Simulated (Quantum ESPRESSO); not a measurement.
# How the Hubbard U moves the magnetism of GdSe

Aim: see how far moments and order energies of GdSe move with the Hubbard U, and what each rung costs.

Main program and level: Quantum ESPRESSO 7.5; PBE; plane waves with SSSP 1.3 efficiency PBE potentials, no spin-orbit coupling (settings of the first rung).

### 1. The starting structure

Symmetry: Fm-3m, No. 225, cubic system. Conventional cell: a = 5.771 Å, b = 5.771 Å, c = 5.771 Å, α = 90.00°, β = 90.00°, γ = 90.00°. Nearest to Gd lie 6 Se at 2.89 Å. Nearest to Se lie 6 Gd at 2.89 Å. Farther neighbours and most contacts between anions are not listed.

As a file:

```cif
data_structure
_symmetry_space_group_name_H-M 'Fm-3m'
_symmetry_Int_Tables_number 225
_cell_length_a 5.7710
_cell_length_b 5.7710
_cell_length_c 5.7710
_cell_angle_alpha 90.000
_cell_angle_beta 90.000
_cell_angle_gamma 90.000
_cell_volume 192.20
loop_
_atom_site_label
_atom_site_type_symbol
_atom_site_symmetry_multiplicity
_atom_site_Wyckoff_symbol
_atom_site_fract_x
_atom_site_fract_y
_atom_site_fract_z
_atom_site_occupancy
Gd1 Gd 4 a 0.00000 0.00000 0.00000 1
Se1 Se 4 b 0.50000 0.00000 0.00000 1
```

The cell comes from the Crystallography Open Database.

### 2. Rung 1, start ferro +

pw.in

```
&CONTROL
  calculation = 'scf'
  prefix = 'pwscf'
  outdir = './tmp'
  pseudo_dir = './pseudo'
  disk_io = 'nowf'
/
&SYSTEM
  ibrav = 0
  nat = 2
  ntyp = 2
  ecutwfc = 50
  ecutrho = 400
  nbnd = 22
  occupations = 'smearing'
  smearing = 'fd'
  degauss = 0.00367493
  nspin = 2
  starting_magnetization(1) = 0.3889
  starting_magnetization(2) = 0
/
&ELECTRONS
  conv_thr = 2d-07
  electron_maxstep = 150
  mixing_beta = 0.3
/
ATOMIC_SPECIES
Gd    157.2500 Gd.paw.z_18.atompaw.wentzcovitch.v1.2.upf
Se     78.9710 Se_pbe_v1.uspp.F.UPF
CELL_PARAMETERS angstrom
   0.0000000000    2.8855000000    2.8855000000
   2.8855000000    0.0000000000    2.8855000000
   2.8855000000    2.8855000000    0.0000000000
ATOMIC_POSITIONS crystal
Gd      0.0000000000    0.0000000000    0.0000000000
Se      0.5000000000    0.5000000000    0.5000000000
K_POINTS automatic
6 6 6 0 0 0
```

Command:

```
> OMP_NUM_THREADS=1 mpirun -n 2 pw.x -nk 2 -in pw.in > pw.out
```

Log:

```text
Program PWSCF v.7.5 starts

     file Gd.paw.z_18.atompaw.wentzcovitch.v1.2.upf: wavefunction(s)  6S 0P 5D 0D 4F 0F renormalized
     Message from routine setup:
     using ibrav=0 with symmetry is DISCOURAGED, use correct ibrav instead

     K-points division:     npool     =       2
     Subspace diagonalization in iterative solution of the eigenvalue problem:

     bravais-lattice index     =            0
     lattice parameter (alat)  =       7.7114  a.u.
     unit-cell volume          =     324.2574 (a.u.)^3
     number of atoms/cell      =            2
     number of atomic types    =            2
     number of electrons       =        24.00
     number of Kohn-Sham states=           22
     kinetic-energy cutoff     =      50.0000  Ry
     charge density cutoff     =     400.0000  Ry
     scf convergence threshold =      2.0E-07
     mixing beta               =       0.3000
     number of iterations used =            8  plain     mixing
     Exchange-correlation= SLA  PW   PBE  PBE
                           (   1   4   3   4   0   0   0)

     celldm(1)=   7.711430  celldm(2)=   0.000000  celldm(3)=   0.000000
     celldm(4)=   0.000000  celldm(5)=   0.000000  celldm(6)=   0.000000

     crystal axes: (cart. coord. in units of alat)
               a(1) = (   0.000000   0.707107   0.707107 )
               a(2) = (   0.707107   0.000000   0.707107 )
               a(3) = (   0.707107   0.707107   0.000000 )

     reciprocal axes: (cart. coord. in units 2 pi/alat)
               b(1) = ( -0.707107  0.707107  0.707107 )
               b(2) = (  0.707107 -0.707107  0.707107 )
               b(3) = (  0.707107  0.707107 -0.707107 )

     PseudoPot. # 1 for Gd read from file:
     Gd.paw.z_18.atompaw.wentzcovitch.v1.2.upf
     Pseudo is Projector augmented-wave + core cor, Zval = 18.0

     PseudoPot. # 2 for Se read from file:
     Se_pbe_v1.uspp.F.UPF
     Pseudo is Ultrasoft + core correction, Zval =  6.0

     atomic species   valence    mass     pseudopotential
     Gd               18.00   157.25000     Gd( 1.00)
     Se                6.00    78.97100     Se( 1.00)

     Starting magnetic structure
     atomic species   magnetization
     Gd              0.389
     Se              0.000

     48 Sym. Ops., with inversion, found

   Cartesian axes

     site n.     atom                  positions (alat units)
         1        Gd     tau(   1) = (   0.0000000   0.0000000   0.0000000  )
         2        Se     tau(   2) = (   0.7071068   0.7071068   0.7071068  )

     number of k points=    16  Fermi-Dirac smearing, width (Ry)=  0.0037
                       cart. coord. in units 2pi/alat
        k(    1) = (   0.0000000   0.0000000   0.0000000), wk =   0.0046296
        k(    2) = (   0.1178511   0.1178511  -0.1178511), wk =   0.0370370
        k(    3) = (   0.2357023   0.2357023  -0.2357023), wk =   0.0370370
        k(    4) = (  -0.3535534  -0.3535534   0.3535534), wk =   0.0185185
        k(    5) = (   0.2357023   0.0000000  -0.0000000), wk =   0.0277778
        [... 11 further k-points ...]

     Dense  grid:    43895 G-vectors     FFT dimensions: (  50,  50,  50)

     Smooth grid:    15473 G-vectors     FFT dimensions: (  36,  36,  36)

     Generating pointlists ...
     new r_m :   0.2917 (alat units)  2.2493 (a.u.) for type    1
     new r_m :   0.2917 (alat units)  2.2493 (a.u.) for type    2

     Initial potential from superposition of free atoms

     starting charge      23.9948, renormalised to      24.0000
     Starting wfcs are   36 randomized atomic wfcs
     Checking if some PAW data can be deallocated...

     Self-consistent Calculation

     iteration #  1     ecut=    50.00 Ry     beta= 0.30
     Davidson diagonalization with overlap
     ethr =  1.00E-02,  avg # of iterations =  6.2

     total energy              =    -727.55563065 Ry
     estimated scf accuracy    <       0.46261518 Ry

     total magnetization       =     6.08 Bohr mag/cell
     absolute magnetization    =     6.28 Bohr mag/cell

     iteration #  2     ecut=    50.00 Ry     beta= 0.30
     Davidson diagonalization with overlap
     ethr =  1.93E-03,  avg # of iterations =  2.6

     total energy              =    -727.75376333 Ry
     estimated scf accuracy    <       0.49041552 Ry

     total magnetization       =     7.19 Bohr mag/cell
     absolute magnetization    =     7.32 Bohr mag/cell

     [... further iterations left out ...]

     iteration # 14     ecut=    50.00 Ry     beta= 0.30
     Davidson diagonalization with overlap
     ethr =  6.07E-08,  avg # of iterations =  3.3

     total energy              =    -727.87262092 Ry
     estimated scf accuracy    <       0.00000020 Ry

     total magnetization       =     6.86 Bohr mag/cell
     absolute magnetization    =     6.92 Bohr mag/cell

     iteration # 15     ecut=    50.00 Ry     beta= 0.30
     Davidson diagonalization with overlap
     ethr =  8.36E-10,  avg # of iterations =  7.3

     Magnetic moment per site  (integrated on atomic sphere of radius R)
     atom   1 (R=0.292)  charge= 15.4236  magn=  6.8008
     atom   2 (R=0.292)  charge=  4.8860  magn= -0.0275

     End of self-consistent calculation

     [... lines left out ...]
     the Fermi energy is    13.1433 ev

!    total energy              =    -727.87262137 Ry
     estimated scf accuracy    <       0.00000016 Ry
     smearing contrib. (-TS)   =      -0.00120968 Ry
     internal energy E=F+TS    =    -727.87141169 Ry

     The total energy is F=E-TS. E is the sum of the following terms:
     one-electron contribution =    -104.36895457 Ry
     hartree contribution      =      68.45552710 Ry
     xc contribution           =     -53.50768965 Ry
     ewald contribution        =    -172.93234787 Ry
     one-center paw contrib.   =    -465.51794670 Ry

     total magnetization       =     6.86 Bohr mag/cell
     absolute magnetization    =     6.92 Bohr mag/cell

     convergence has been achieved in  15 iterations

=------------------------------------------------------------------------------=
   JOB DONE.
=------------------------------------------------------------------------------=
```

Run time: 44 s. Hardware: 2 MPI ranks of Arm Neoverse V2, shared host; peak memory 0.56 GiB.

Spin moment in the atom's sphere by atom:

| atom | spin moment in the atom's sphere (μB) |
| --- | --- |
| Gd1 | 6.80 |
| Se2 | -0.03 |

Read from the output:

```yaml
magnetization: 6.857 μB
final_state: ferromagnetic
```

### 3. Rung 1, start antiferro q=(0,0,1/2) +-

The wavevector q is in fractions of the reciprocal vectors of the crystal's primitive cell, as the cells of these inputs are built from it; moments change sign between cells as cos(2π q·R).

pw.in

```
&CONTROL
  calculation = 'scf'
  prefix = 'pwscf'
  outdir = './tmp'
  pseudo_dir = './pseudo'
  disk_io = 'nowf'
/
&SYSTEM
  ibrav = 0
  nat = 4
  ntyp = 3
  ecutwfc = 50
  ecutrho = 400
  nbnd = 33
  occupations = 'smearing'
  smearing = 'fd'
  degauss = 0.00367493
  nspin = 2
  starting_magnetization(1) = 0.3889
  starting_magnetization(2) = -0.3889
  starting_magnetization(3) = 0
/
&ELECTRONS
  conv_thr = 4d-07
  electron_maxstep = 150
  mixing_beta = 0.3
/
ATOMIC_SPECIES
Gd1   157.2500 Gd.paw.z_18.atompaw.wentzcovitch.v1.2.upf
Gd2   157.2500 Gd.paw.z_18.atompaw.wentzcovitch.v1.2.upf
Se     78.9710 Se_pbe_v1.uspp.F.UPF
CELL_PARAMETERS angstrom
   0.0000000000    2.8855000000    2.8855000000
   2.8855000000    0.0000000000    2.8855000000
   5.7710000000    5.7710000000    0.0000000000
ATOMIC_POSITIONS crystal
Gd1     0.0000000000    0.0000000000    0.0000000000
Gd2     0.0000000000    0.0000000000    0.5000000000
Se      0.5000000000    0.5000000000    0.2500000000
Se      0.5000000000    0.5000000000    0.7500000000
K_POINTS automatic
6 6 3 0 0 0
```

Log:

```text
     [... lines left out ...]
Program PWSCF v.7.5 starts
     [... lines left out ...]
     number of atoms/cell      =            4
     [... lines left out ...]
     number of electrons       =        48.00
     number of Kohn-Sham states=           33
     kinetic-energy cutoff     =      50.0000  Ry
     charge density cutoff     =     400.0000  Ry
     scf convergence threshold =      4.0E-07
     [... lines left out ...]
     12 Sym. Ops., with inversion, found
     [... lines left out ...]
     number of k points=    16  Fermi-Dirac smearing, width (Ry)=  0.0037
     [... lines left out ...]
     iteration # 19     ecut=    50.00 Ry     beta= 0.30
     [... lines left out ...]
     Magnetic moment per site  (integrated on atomic sphere of radius R)
     atom   1 (R=0.292)  charge= 15.4260  magn=  6.8655
     atom   2 (R=0.292)  charge= 15.4264  magn= -6.8651
     atom   3 (R=0.292)  charge=  4.8851  magn=  0.0000
     atom   4 (R=0.292)  charge=  4.8851  magn=  0.0000
     [... lines left out ...]
     the Fermi energy is    13.1505 ev
!    total energy              =   -1455.75079531 Ry
     estimated scf accuracy    <       0.00000030 Ry
     smearing contrib. (-TS)   =      -0.00139303 Ry
     [... lines left out ...]
     total magnetization       =     0.00 Bohr mag/cell
     absolute magnetization    =    14.17 Bohr mag/cell
     convergence has been achieved in  19 iterations
```

Run time: 2.7 min. Hardware: 2 MPI ranks; peak memory 1.1 GiB.

Spin moment in the atom's sphere by atom:

| atom | spin moment in the atom's sphere (μB) |
| --- | --- |
| Gd1 | 6.87 |
| Gd2 | -6.87 |
| Se3 | 0.00 |
| Se4 | 0.00 |

This step gave:

- magnetization: 0 μB
- final state: antiferromagnetic

### 4. Rung 2, start ferro +

pw.in

```
&CONTROL
  calculation = 'scf'
  prefix = 'pwscf'
  outdir = './tmp'
  pseudo_dir = './pseudo'
  disk_io = 'nowf'
/
&SYSTEM
  ibrav = 0
  nat = 2
  ntyp = 2
  ecutwfc = 50
  ecutrho = 400
  nbnd = 22
  occupations = 'smearing'
  smearing = 'fd'
  degauss = 0.00367493
  nspin = 2
  starting_magnetization(1) = 0.3889
  starting_magnetization(2) = 0
/
&ELECTRONS
  conv_thr = 2d-07
  electron_maxstep = 150
  mixing_beta = 0.3
/
ATOMIC_SPECIES
Gd    157.2500 Gd.paw.z_18.atompaw.wentzcovitch.v1.2.upf
Se     78.9710 Se_pbe_v1.uspp.F.UPF
CELL_PARAMETERS angstrom
   0.0000000000    2.8855000000    2.8855000000
   2.8855000000    0.0000000000    2.8855000000
   2.8855000000    2.8855000000    0.0000000000
ATOMIC_POSITIONS crystal
Gd      0.0000000000    0.0000000000    0.0000000000
Se      0.5000000000    0.5000000000    0.5000000000
K_POINTS automatic
6 6 6 0 0 0
HUBBARD {atomic}
U Gd-4f 1.5000
```

Log:

```text
     [... lines left out ...]
Program PWSCF v.7.5 starts
     [... lines left out ...]
     number of atoms/cell      =            2
     [... lines left out ...]
     number of electrons       =        24.00
     number of Kohn-Sham states=           22
     kinetic-energy cutoff     =      50.0000  Ry
     charge density cutoff     =     400.0000  Ry
     scf convergence threshold =      2.0E-07
     [... lines left out ...]
     48 Sym. Ops., with inversion, found
     [... lines left out ...]
     number of k points=    16  Fermi-Dirac smearing, width (Ry)=  0.0037
     [... lines left out ...]
     iteration # 19     ecut=    50.00 Ry     beta= 0.30
     [... lines left out ...]
     Magnetic moment per site  (integrated on atomic sphere of radius R)
     atom   1 (R=0.292)  charge= 15.3975  magn=  6.9181
     atom   2 (R=0.292)  charge=  4.8868  magn= -0.0304
     [... lines left out ...]
     Tr[ns(  1)] (up, down, total) =   7.00857  0.16043  7.16900
     [... lines left out ...]
     the Fermi energy is    13.2827 ev
!    total energy              =    -727.86207726 Ry
     estimated scf accuracy    <       0.00000009 Ry
     smearing contrib. (-TS)   =      -0.00060174 Ry
     [... lines left out ...]
     total magnetization       =     7.00 Bohr mag/cell
     absolute magnetization    =     7.06 Bohr mag/cell
     convergence has been achieved in  19 iterations
```

The job ended after 55 s (2 MPI ranks; peak memory 0.57 GiB).

Read from the output:

```
magnetization  : 6.998 μB
final state    : ferromagnetic
largest moment : 6.918 μB
```

### 5. Rung 2, start antiferro q=(0,0,1/2) +-

pw.in

```
&CONTROL
  calculation = 'scf'
  prefix = 'pwscf'
  outdir = './tmp'
  pseudo_dir = './pseudo'
  disk_io = 'nowf'
/
&SYSTEM
  ibrav = 0
  nat = 4
  ntyp = 3
  ecutwfc = 50
  ecutrho = 400
  nbnd = 33
  occupations = 'smearing'
  smearing = 'fd'
  degauss = 0.00367493
  nspin = 2
  starting_magnetization(1) = 0.3889
  starting_magnetization(2) = -0.3889
  starting_magnetization(3) = 0
/
&ELECTRONS
  conv_thr = 4d-07
  electron_maxstep = 150
  mixing_beta = 0.3
/
ATOMIC_SPECIES
Gd1   157.2500 Gd.paw.z_18.atompaw.wentzcovitch.v1.2.upf
Gd2   157.2500 Gd.paw.z_18.atompaw.wentzcovitch.v1.2.upf
Se     78.9710 Se_pbe_v1.uspp.F.UPF
CELL_PARAMETERS angstrom
   0.0000000000    2.8855000000    2.8855000000
   2.8855000000    0.0000000000    2.8855000000
   5.7710000000    5.7710000000    0.0000000000
ATOMIC_POSITIONS crystal
Gd1     0.0000000000    0.0000000000    0.0000000000
Gd2     0.0000000000    0.0000000000    0.5000000000
Se      0.5000000000    0.5000000000    0.2500000000
Se      0.5000000000    0.5000000000    0.7500000000
K_POINTS automatic
6 6 3 0 0 0
HUBBARD {atomic}
U Gd1-4f 1.5000
U Gd2-4f 1.5000
```

Log:

```text
     [... lines left out ...]
Program PWSCF v.7.5 starts
     [... lines left out ...]
     number of atoms/cell      =            4
     [... lines left out ...]
     number of electrons       =        48.00
     number of Kohn-Sham states=           33
     kinetic-energy cutoff     =      50.0000  Ry
     charge density cutoff     =     400.0000  Ry
     scf convergence threshold =      4.0E-07
     [... lines left out ...]
     12 Sym. Ops., with inversion, found
     [... lines left out ...]
     number of k points=    16  Fermi-Dirac smearing, width (Ry)=  0.0037
     [... lines left out ...]
     iteration # 28     ecut=    50.00 Ry     beta= 0.30
     [... lines left out ...]
     Magnetic moment per site  (integrated on atomic sphere of radius R)
     atom   1 (R=0.292)  charge= 15.4018  magn=  6.9805
     atom   2 (R=0.292)  charge= 15.4019  magn= -6.9804
     atom   3 (R=0.292)  charge=  4.8854  magn= -0.0000
     atom   4 (R=0.292)  charge=  4.8854  magn= -0.0000
     [... lines left out ...]
     Tr[ns(  1)] (up, down, total) =   7.00839  0.16233  7.17072
     [... lines left out ...]
     Tr[ns(  2)] (up, down, total) =   0.16239  7.00839  7.17078
     [... lines left out ...]
     the Fermi energy is    13.2430 ev
!    total energy              =   -1455.72958054 Ry
     estimated scf accuracy    <          5.4E-09 Ry
     smearing contrib. (-TS)   =      -0.00075678 Ry
     [... lines left out ...]
     total magnetization       =     0.00 Bohr mag/cell
     absolute magnetization    =    14.43 Bohr mag/cell
     convergence has been achieved in  28 iterations
```

Elapsed: 4 min, on 2 MPI ranks; peak memory 1.1 GiB; 7.9 min of CPU time.

Numbers from this step:

```
magnetization  : 0 μB
final state    : antiferromagnetic
largest moment : 6.980 μB
```

### 6. Rung 3, start ferro +

pw.in

```
&CONTROL
  calculation = 'scf'
  prefix = 'pwscf'
  outdir = './tmp'
  pseudo_dir = './pseudo'
  disk_io = 'nowf'
/
&SYSTEM
  ibrav = 0
  nat = 2
  ntyp = 2
  ecutwfc = 50
  ecutrho = 400
  nbnd = 22
  occupations = 'smearing'
  smearing = 'fd'
  degauss = 0.00367493
  nspin = 2
  starting_magnetization(1) = 0.3889
  starting_magnetization(2) = 0
/
&ELECTRONS
  conv_thr = 2d-07
  electron_maxstep = 150
  mixing_beta = 0.3
/
ATOMIC_SPECIES
Gd    157.2500 Gd.paw.z_18.atompaw.wentzcovitch.v1.2.upf
Se     78.9710 Se_pbe_v1.uspp.F.UPF
CELL_PARAMETERS angstrom
   0.0000000000    2.8855000000    2.8855000000
   2.8855000000    0.0000000000    2.8855000000
   2.8855000000    2.8855000000    0.0000000000
ATOMIC_POSITIONS crystal
Gd      0.0000000000    0.0000000000    0.0000000000
Se      0.5000000000    0.5000000000    0.5000000000
K_POINTS automatic
6 6 6 0 0 0
HUBBARD {atomic}
U Gd-4f 3.0000
```

Log:

```text
     [... lines left out ...]
Program PWSCF v.7.5 starts
     [... lines left out ...]
     number of atoms/cell      =            2
     [... lines left out ...]
     number of electrons       =        24.00
     number of Kohn-Sham states=           22
     kinetic-energy cutoff     =      50.0000  Ry
     charge density cutoff     =     400.0000  Ry
     scf convergence threshold =      2.0E-07
     [... lines left out ...]
     48 Sym. Ops., with inversion, found
     [... lines left out ...]
     number of k points=    16  Fermi-Dirac smearing, width (Ry)=  0.0037
     [... lines left out ...]
     iteration # 10     ecut=    50.00 Ry     beta= 0.30
     [... lines left out ...]
     Magnetic moment per site  (integrated on atomic sphere of radius R)
     atom   1 (R=0.292)  charge= 15.3815  magn=  6.9925
     atom   2 (R=0.292)  charge=  4.8869  magn= -0.0394
     [... lines left out ...]
     Tr[ns(  1)] (up, down, total) =   7.00968  0.09486  7.10454
     [... lines left out ...]
     the Fermi energy is    13.3717 ev
!    total energy              =    -727.85584933 Ry
     estimated scf accuracy    <       0.00000018 Ry
     smearing contrib. (-TS)   =      -0.00035254 Ry
     [... lines left out ...]
     total magnetization       =     7.07 Bohr mag/cell
     absolute magnetization    =     7.16 Bohr mag/cell
     convergence has been achieved in  10 iterations
```

It took 31 s on 2 MPI ranks; peak memory 0.34 GiB; 62 s of CPU time.

This step gave:

- magnetization: 7.073 μB
- final state: ferromagnetic
- largest moment: 6.993 μB

(Continued in part 2 of 2.)

[Logs and program files are shortened in this print: banners, set-up blocks, solver, clock and traceback lines can be left out without a mark of their own.]

[Logs are printed without paths, hosts, clocks, repeated set-up lines and the standing remarks that a program may print on its own settings, such as how far it seeks lower states.]

[Hosts, paths, dates, database ids (printed as entryN), source tags and the programs' standing remarks are cut or masked in the printed files.]

[Where a cell is said to come from a database of computed structures, the database is the Materials Project.]
